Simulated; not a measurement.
**MgS (Fm-3m): Sb_Mg, q = 0**

Aim: the structure, spin and electronic states of Sb_Mg in MgS (Fm-3m) with charge 0. The model is a cell of 54 host atoms with 1 Mg taken out and 1 Sb put in.

Calculated with an electronic-structure code; plane-wave PAW DFT, PBEsol; relaxation and single points of a defect supercell.

Report form: the programs' logs are mostly left out.

## Step 1: The starting structure

The cell holds 54 atoms: 26 Mg, 27 S and 1 Sb. Its edges and angles: a = 10.992 Å, b = 10.992 Å, c = 10.992 Å, α = 60.0°, β = 60.0°, γ = 60.0°. It derives from MgS (space group Fm-3m). Nearest the centre at fractional (0.667, 0.667, 0.333): Sb51 at 0.00 Å, S28 at 2.59 Å, S44 at 2.59 Å, S32 at 2.59 Å, S34 at 2.59 Å, S46 at 2.59 Å, S50 at 2.59 Å, Mg45 at 3.66 Å.

As a file:

```xyz
54
Lattice="0.0000 7.7729 7.7729 7.7729 0.0000 7.7729 7.7729 7.7729 0.0000" Properties=species:S:1:pos:R:3 pbc="T T T"
Mg    0.0000    0.0000    0.0000
S     2.5910    2.5910    2.5910
Mg    2.5910    2.5910    0.0000
S     5.1819    5.1819    2.5910
Mg    5.1819    5.1819    0.0000
S     7.7729    7.7729    2.5910
Mg    2.5910    0.0000    2.5910
S     5.1819    2.5910    5.1819
Mg    5.1819    2.5910    2.5910
S     7.7729    5.1819    5.1819
Mg    7.7729    5.1819    2.5910
S    10.3638    7.7729    5.1819
Mg    5.1819    0.0000    5.1819
S     7.7729    2.5910    7.7729
Mg    7.7729    2.5910    5.1819
S    10.3638    5.1819    7.7729
Mg   10.3638    5.1819    5.1819
S    12.9548    7.7729    7.7729
Mg    0.0000    2.5910    2.5910
S     2.5910    5.1819    5.1819
Mg    2.5910    5.1819    2.5910
S     5.1819    7.7729    5.1819
Mg    5.1819    7.7729    2.5910
S     7.7729   10.3638    5.1819
Mg    2.5910    2.5910    5.1819
S     5.1819    5.1819    7.7729
Mg    5.1819    5.1819    5.1819
S     7.7729    7.7729    7.7729
Mg    7.7729    7.7729    5.1819
S    10.3638   10.3638    7.7729
Mg    5.1819    2.5910    7.7729
S     7.7729    5.1819   10.3638
Mg    7.7729    5.1819    7.7729
S    10.3638    7.7729   10.3638
Mg   10.3638    7.7729    7.7729
S    12.9548   10.3638   10.3638
Mg    0.0000    5.1819    5.1819
S     2.5910    7.7729    7.7729
Mg    2.5910    7.7729    5.1819
S     5.1819   10.3638    7.7729
Mg    5.1819   10.3638    5.1819
S     7.7729   12.9548    7.7729
Mg    2.5910    5.1819    7.7729
S     5.1819    7.7729   10.3638
Mg    5.1819    7.7729    7.7729
S     7.7729   10.3638   10.3638
Mg    7.7729   10.3638    7.7729
S    10.3638   12.9548   10.3638
Mg    5.1819    5.1819   10.3638
S     7.7729    7.7729   12.9548
Sb    7.7729    7.7729   10.3638
S    10.3638   10.3638   12.9548
Mg   10.3638   10.3638   10.3638
S    12.9548   12.9548   12.9548
```

Screening for the image-charge correction: ε∞ = 5.53, ε0 = 14.81, from a response run on this crystal (DFPT, PBEsol) at that run's own cell.

The cell's shortest repeat is 11.0 Å.

The run is spin-polarised, with the moment locked to 1 μB.

## Step 2: Geometry, PBEsol

Each atom starts 0.05 Å or so off its site in a random direction: a symmetric start keeps its symmetry, and would miss off-centre moves and Jahn–Teller distortions. Forces are taken at one point at (¼, ¼, ¼). The electron count is odd, so at least one spin is unpaired; this run locks the moment at 1 μB.

Input file q0_M1.relax/input.yaml:

```yaml
crystal:
  lattice:
    - [0.0, 2.59095128, 2.59095128]
    - [2.59095128, 0.0, 2.59095128]
    - [2.59095128, 2.59095128, 0.0]
  atoms:
    - { symbol: Mg, position: [0.0, 0.0, 0.0] }
    - { symbol: S, position: [0.5, 0.5, 0.5] }
  supercell: [3, 3, 3]
  defects: [{ substitution: { at: 50, symbol: Sb } }]
basis:
  ecutwfc: 420
  xc_grid: 2
hamiltonian:
  xc: pbesol
kpoints:
  mp_grid: { grid: [1, 1, 1], shift: [0.25, 0.25, 0.25] }
magnetization:
  spin_polarized: true
  initial_magnetization: 1
  spin_locking: { lock_magnetization: hard }
scf:
  occupations: { method: fixed }
  max_iter: 80
output:
  forces: true
  charged_corrections: { epsilon: 5.53, static_epsilon: 14.81 }
relax:
  f_tol: 0.02
  max_steps: 80
  random_displacement: { amplitude: 0.05, seed: 8650 }
checkpoint:
  write: "../q0_M1.relax.run"
  compress: false
  write_wavefunctions: true
  write_every: 100000
```

Command:

```
dft run input.yaml --threads 4 --pin off --max-ram 7536MiB --backend cpu --events-out ev --progress --plain --runs-dir out
```

The job ended after 2.6 min (4 threads of Arm Neoverse V1, shared host; peak memory 2.9 GiB).

The steps of the relaxation:

```tsv
step	energy less that of the first step (eV)	largest force component (eV/Å)
1	0.0000	1.2542
2	-0.6258	0.3331
3	-0.6737	0.8276
4	-0.8223	0.1263
5	-0.8062	0.1904
6	-0.8330	0.0318
7	-0.8342	0.0115
```

Relaxation step 5 was tried and not accepted.

The atoms that moved most (Å, from the sites as typed, ahead of the random displacement, the mean shift of all atoms taken out):

```tsv
atom	dx	dy	dz	length
S34	0.275	-0.021	-0.022	0.277
S44	-0.274	0.019	0.019	0.275
Mg23	0.108	0.000	0.002	0.108
Mg7	-0.107	0.001	-0.002	0.107
S28	0.032	0.009	-0.049	0.059
S50	-0.032	-0.007	0.049	0.059
S46	-0.031	0.049	-0.007	0.058
S32	0.031	-0.048	0.008	0.058
```

The largest force component ends at 0.0115 eV/Å, within the tolerance of 0.02 eV/Å. The energy fell by 0.83 eV, counted from the randomly displaced start.

Neighbours of Sb51 at the end:

```tsv
atom	distance (Å)
S46	2.638
S50	2.639
S32	2.641
S28	2.642
S44	2.865
S34	2.867
Mg53	3.662
Mg39	3.664
Mg45	3.664
Mg49	3.666
Mg15	3.690
Mg33	3.691
Mg9	3.695
Mg13	3.695
Mg37	3.697
Mg21	3.698
```

## Step 3: Single point

The relaxed structure is kept and the sampling changed to a 2×2×2 shifted mesh. This run also reports how far each state near the gap is spread, and the spin density at the nuclei.

The sampling is now a 2×2×2 shifted mesh.

Input file q0_M1.point/input.yaml:

```yaml
crystal:
  checkpoint: "../q0_M1.relax.run"
  host: checkpoint
basis:
  ecutwfc: 420
  xc_grid: 2
hamiltonian:
  xc: pbesol
kpoints:
  mp_grid: { grid: [2, 2, 2], shift: [0.5, 0.5, 0.5] }
magnetization:
  spin_polarized: true
  initial_magnetization: 1
  spin_locking: { lock_magnetization: hard }
scf:
  occupations: { method: fermi_dirac, width: 0.01 }
  max_iter: 80
output:
  forces: true
  eigenvalues: true
  charged_corrections:
    epsilon: 5.53
    static_epsilon: 14.81
    defect_position: [0.666667, 0.666667, 0.333333]
  eigenstates: { localisation: true }
  populations: true
  efg: {}
  band_densities: [{ bands: [v1, v1] }, { bands: [c1, c1] }]
  write_density: true
  write_potential: true
  volumetric_format: npy
checkpoint:
  read: "../q0_M1.relax.run"
  write: "../q0_M1.point.run"
  compress: false
  write_wavefunctions: false
  write_every: 100000
```

Run time: 3.5 min. Hardware: 4 threads; peak memory 5 GiB; 13 min of CPU time.

Under PBEsol at a 2×2×2 shifted mesh the largest force component on this structure is 0.14 eV/Å, so it isn't at rest in these settings.

States next to the filling edge at the first k-point, on the run's own zero (eigenstates.tsv). The participation number counts the atoms that a state is spread over, of 54; bands count from 0.

```tsv
spin	band	energy (eV)	occupation	participation	largest share on	share
down	212	6.241	1.00	26.4	S36	0.07
down	213	6.345	1.00	32.0	S34	0.04
down	214	6.358	1.00	28.3	S34	0.06
down	215	6.617	1.00	33.7	S4	0.04
down	216	6.619	1.00	31.8	S26	0.05
down	217	6.785	1.00	13.0	Sb51	0.16
down	218	9.615	0.00	6.6	Sb51	0.35
down	219	9.960	0.00	12.2	Sb51	0.23
down	220	9.961	0.00	16.8	Sb51	0.18
down	221	10.386	0.00	34.2	Mg37	0.06
down	222	10.406	0.00	30.4	Mg25	0.09
up	213	6.330	1.00	32.9	S24	0.04
up	214	6.346	1.00	29.3	S34	0.06
up	215	6.603	1.00	33.7	S42	0.04
up	216	6.611	1.00	31.7	S26	0.05
up	217	6.697	1.00	13.6	Sb51	0.15
up	218	9.248	1.00	5.8	Sb51	0.37
up	219	9.867	0.00	11.1	Sb51	0.26
up	220	9.892	0.00	16.3	Sb51	0.19
up	221	10.363	0.00	35.1	Mg37	0.06
up	222	10.399	0.00	30.0	Mg25	0.09
up	223	10.423	0.00	34.9	Sb51	0.04
```

Under PBEsol at the first k-point of a 2×2×2 shifted mesh, the highest filled state is spin up, spread over 6 of 54 atoms, and the lowest empty one, 0.37 eV above it, is spin down, spread over 7 of 54 atoms.

Valence electrons by atom (Löwdin), nearest atoms first, with the excess over far atoms of the same element, which can also hold differences between inequivalent host sites (the log counts sites from 0):

```tsv
atom	distance from the centre (Å)	electrons	excess
Sb51	0.00	14.570	-
S28	2.64	7.072	-0.210
S32	2.64	7.072	-0.210
S46	2.64	7.070	-0.211
S50	2.64	7.071	-0.211
S44	2.87	7.146	-0.136
S34	2.87	7.146	-0.136
Mg45	3.66	8.565	-0.004
```

The largest moments in the atoms' spheres: Sb51 0.22, S44 0.07, S34 0.07, Mg7 0.03, Mg23 0.03, S46 0.00 μB.

Contact couplings A = (2/3) μ0 ge μB gN μN ρs / (2S h), for each element's most abundant magnetic isotope:

```tsv
atom	isotope	distance from the centre (Å)	contact spin density (e/Å³)	A (MHz)
Sb51	121Sb	0.00	-0.729	-116.2
S44	33S	2.87	1.48	75.5
S34	33S	2.87	1.48	75.2
Mg7	25Mg	5.29	1.03	-41.7
Mg23	25Mg	5.29	1.03	-41.6
Mg53	25Mg	3.66	0.134	-5.4
Mg39	25Mg	3.67	0.134	-5.4
Mg45	25Mg	3.66	0.133	-5.4
Mg49	25Mg	3.67	0.133	-5.4
S4	33S	5.76	0.0865	4.4
```

Spin density in the ac plane at fractional y = 0.667, through the centre, with atoms of Mg and Sb within 0.45 Å of it.

Ten even steps from '_' (0.000 e/Å³) to '@' (0.064 e/Å³), each cell a mean:
```
______________________________________________________________
______________________________________________________________
______________________________________________________________
______________________________________________________________
______________________________________________________________
______________________________________________________________
______________________________________________________________
______________________________________________________________
______________________________________________________________
______________________________________________________________
______________________________________________________________
________________________________....::....____________________
______________________________..::==****++--..________________
______________________________..::++%%@@@@##--..______________
__________________________________::----======::______________
______________________________________..++==__________________
____________________________________..::--++....______________
____________________________________::==********==..__________
____________________________________..::++%%@@%%++::..________
________________________________________..--====--::__________
______________________________________________..______________
______________________________________________________________
______________________________________________________________
______________________________________________________________
```
Columns run along a (11.0 Å), rows up along c (11.0 Å). Atoms in or near the plane, at fractional coordinates: Mg at (0.00, 0.00), Mg at (0.00, 0.33), Mg at (0.00, 0.67), Mg at (0.33, 0.00), Mg at (0.33, 0.33), Mg at (0.33, 0.67), Mg at (0.67, 0.00), Sb at (0.67, 0.33), Mg at (0.66, 0.67).

Electrostatic potential energy in the ac plane at fractional y = 0.667, through the centre, with atoms of Mg and Sb within 0.45 Å of it. With pseudopotentials it is smooth inside the atoms' cores, unlike the true potential.

Ten even steps from '0' (-61 eV) to '9' (11 eV), each cell a mean:
```
0168999985104899999620279999973
6578999998766899999986679999998
9889999999999999999999999999999
9999999999999999999999999999999
9999999999999999999999999999999
9999999988899999998889999999888
5899999863378999987436899999853
0379999860016999997200589999840
0168999985115899998620379999973
6678999998767899999976689999998
9999999999999999999999999999999
9999999999999999999999999999999
9999999999999999999999999999999
9999999988899999987778999999888
5799999863479999976556799999853
0379999860026999986555579999850
0158999984115899997655568999973
6678999998767899999866668999998
9999999999999999999998889999999
9999999999999999999999999999999
9999999999999999999999999999999
9999999988899999998889999999988
5899999863478999997436899999864
0379999861016999997300589999840
```
Columns run along a (11.0 Å; values clipped at the 3rd and 97th percentile), rows up along c (11.0 Å). Atoms in or near the plane, at fractional coordinates: Mg at (0.00, 0.00), Mg at (0.00, 0.33), Mg at (0.00, 0.67), Mg at (0.33, 0.00), Mg at (0.33, 0.33), Mg at (0.33, 0.67), Mg at (0.67, 0.00), Sb at (0.67, 0.33), Mg at (0.66, 0.67).

Valence density in the ac plane at fractional y = 0.667, through the centre, with atoms of Mg and Sb within 0.45 Å of it. It is the smooth field of the valence electrons, not physical close to the nuclei.

Ten steps, logarithmic in the rise over the least value, from '_' (0 e/Å³) to '@' (22 e/Å³), each cell a mean:
```
@@%%==____________++%%%%++____________--##@@##::__________::**
====::______________::==::______________..==--..____________..
______________________________________________________________
______________________________________________________________
______________________________________________________________
__________________..__________________________________________
++..____________--****--____________::++**==____________..==**
@@**..__________--%%@@%%--__________::##@@@@==____________++@@
@@##--____________++%%%%==____________==%%%%**..__________::**
----..______________::--::______________::--::______________..
______________________________________________________________
______________________________________________________________
____________________________________....______________________
__________________________________..::--::..__________________
++::____________--****--__________..==****++::..__________==**
@@##::__________--%%@@%%--________..--##@@%%++::..________++@@
@@%%==____________++%%%%==__________::++##%%##==..________::**
----::______________::--::____________..--====--..____________
________________________________________....::....____________
______________________________________________________________
______________________________________________________________
______________________________________________________________
==..____________::****--____________..++**==______________--**
@@**..__________--%%@@%%--__________..**@@@@++____________++@@
```
Columns run along a (11.0 Å), rows up along c (11.0 Å). Atoms in or near the plane, at fractional coordinates: Mg at (0.00, 0.00), Mg at (0.00, 0.33), Mg at (0.00, 0.67), Mg at (0.33, 0.00), Mg at (0.33, 0.33), Mg at (0.33, 0.67), Mg at (0.67, 0.00), Sb at (0.67, 0.33), Mg at (0.66, 0.67).

## Step 4: A twin run

The first relaxation is repeated from another random start, with a change in its input.

Input file q0_M1.try0/input.yaml:

```yaml
crystal:
  lattice:
    - [0.0, 2.59095128, 2.59095128]
    - [2.59095128, 0.0, 2.59095128]
    - [2.59095128, 2.59095128, 0.0]
  atoms:
    - { symbol: Mg, position: [0.0, 0.0, 0.0] }
    - { symbol: S, position: [0.5, 0.5, 0.5] }
  supercell: [3, 3, 3]
  defects: [{ substitution: { at: 50, symbol: Sb } }]
basis:
  ecutwfc: 420
  xc_grid: 2
hamiltonian:
  xc: pbesol
kpoints:
  mp_grid: { grid: [1, 1, 1], shift: [0.25, 0.25, 0.25] }
magnetization:
  spin_polarized: true
  initial_magnetization: 1
  spin_locking: { lock_magnetization: hard }
scf:
  occupations: { method: fixed }
  max_iter: 80
output:
  forces: true
  charged_corrections:
    epsilon: 5.53
    static_epsilon: 14.81
    defect_position: [0.666667, 0.666667, 0.333333]
relax:
  f_tol: 0.02
  max_steps: 40
  random_displacement: { amplitude: 0.1, seed: 8750 }
```

Elapsed: 3.3 min, on 4 threads; peak memory 2.7 GiB.

The change under test: another random start. Keys that steer the run, such as step limits, occupations and the start, can differ too, as the input shows.

Relaxation path:

```tsv
step	energy less that of the first step (eV)	largest force component (eV/Å)
1	0.0000	1.2830
2	-1.3649	0.4873
3	-1.4601	1.5218
4	-1.7692	0.2276
5	-1.7895	0.1929
6	-1.6884	0.4608
7	-1.8027	0.0430
8	-1.8030	0.0414
9	-1.8029	0.0232
10	-1.8034	0.0029
```

Relaxation steps 6, 9 were tried and not accepted.

The atoms that moved most (Å, from the sites as typed, ahead of the random displacement, the mean shift of all atoms taken out):

```tsv
atom	dx	dy	dz	length
S44	-0.274	0.019	0.020	0.275
S34	0.273	-0.019	-0.020	0.275
Mg7	-0.107	0.001	0.001	0.107
Mg23	0.107	-0.002	-0.001	0.107
S32	0.031	-0.049	0.007	0.059
S28	0.031	0.007	-0.049	0.059
S46	-0.031	0.049	-0.007	0.058
S50	-0.031	-0.007	0.049	0.058
```

With the change (another random start) the relaxation ends 0.000 eV below the first, level with it.

From the caveats of place-levels on the PBEsol run of this state at a 2×2×2 shifted mesh, each cut to its opening words:

- charge 0 (1 μB): its alignment with the host at atomic sites is doubtful: the cell is too small to show whether the defect's potential has decayed: take a larger one

The relaxation ends 33 meV an atom lower than the displaced start, with a largest force component of 0.0029 eV/Å.

## Step 5: What came out

```json
{"charge": "0", "total moment": "1.00 μB, locked in the input", "energy gained in the first finished relaxation of this state as set up": "0.83 eV, from the randomly displaced start", "largest displacement from the ideal sites": "0.28 Å", "neighbours of Sb51": "S 2.64, S 2.64, S 2.64, S 2.64, S 2.86, S 2.87 Å", "move of Sb51 off its site": "0.00 Å", "highest filled state at the first k-point": "spin up, spread over 6 of 54 atoms", "lowest empty state at the first k-point": "0.37 eV above it, spin down, spread over 7 of 54 atoms", "largest contact hyperfine coupling": "-116 MHz (121Sb, Sb51)"}
```

In words: At charge 0 the cell relaxes by 0.83 eV from its start (a figure that depends in part on that start) in its first finished relaxation; after the last one (PBEsol) atoms stand up to 0.28 Å from the ideal sites; at the first k-point the highest filled state is spread over 6 of 54 atoms and the lowest empty one lies 0.37 eV above it. place-levels (PBEsol) holds charge 0 at 1 μB, and puts (+1/0) at 2.79 eV above the valence top, with a gap of 2.73 eV. The energy fell by 0.834 eV from the randomly displaced start; against the sites as typed, S34 ends farthest off, by 0.28 Å, once the mean shift is taken out. With the change (another random start) the relaxation ends 0.000 eV below the first, level with it. Limits: PBEsol makes the gap too small and tends to spread out bound carriers; spin–orbit coupling, which can matter with heavy atoms, is left out; force components of up to 0.14 eV/Å remain in a run at the final settings.

[Logs are printed without paths, hosts, clocks, repeated set-up lines and the standing remarks that a program may print on its own settings, such as how far it seeks lower states.]

[Hosts, paths, dates, database ids (printed as entryN), source tags and the programs' standing remarks are cut or masked in the printed files.]

[A defect's name tells the site on which it was built; relaxed atoms can leave that site.]

[For some hosts the program warned that the k-mesh of the response run may be too coarse for force constants and the static dielectric constant; such warnings are not shown here.]
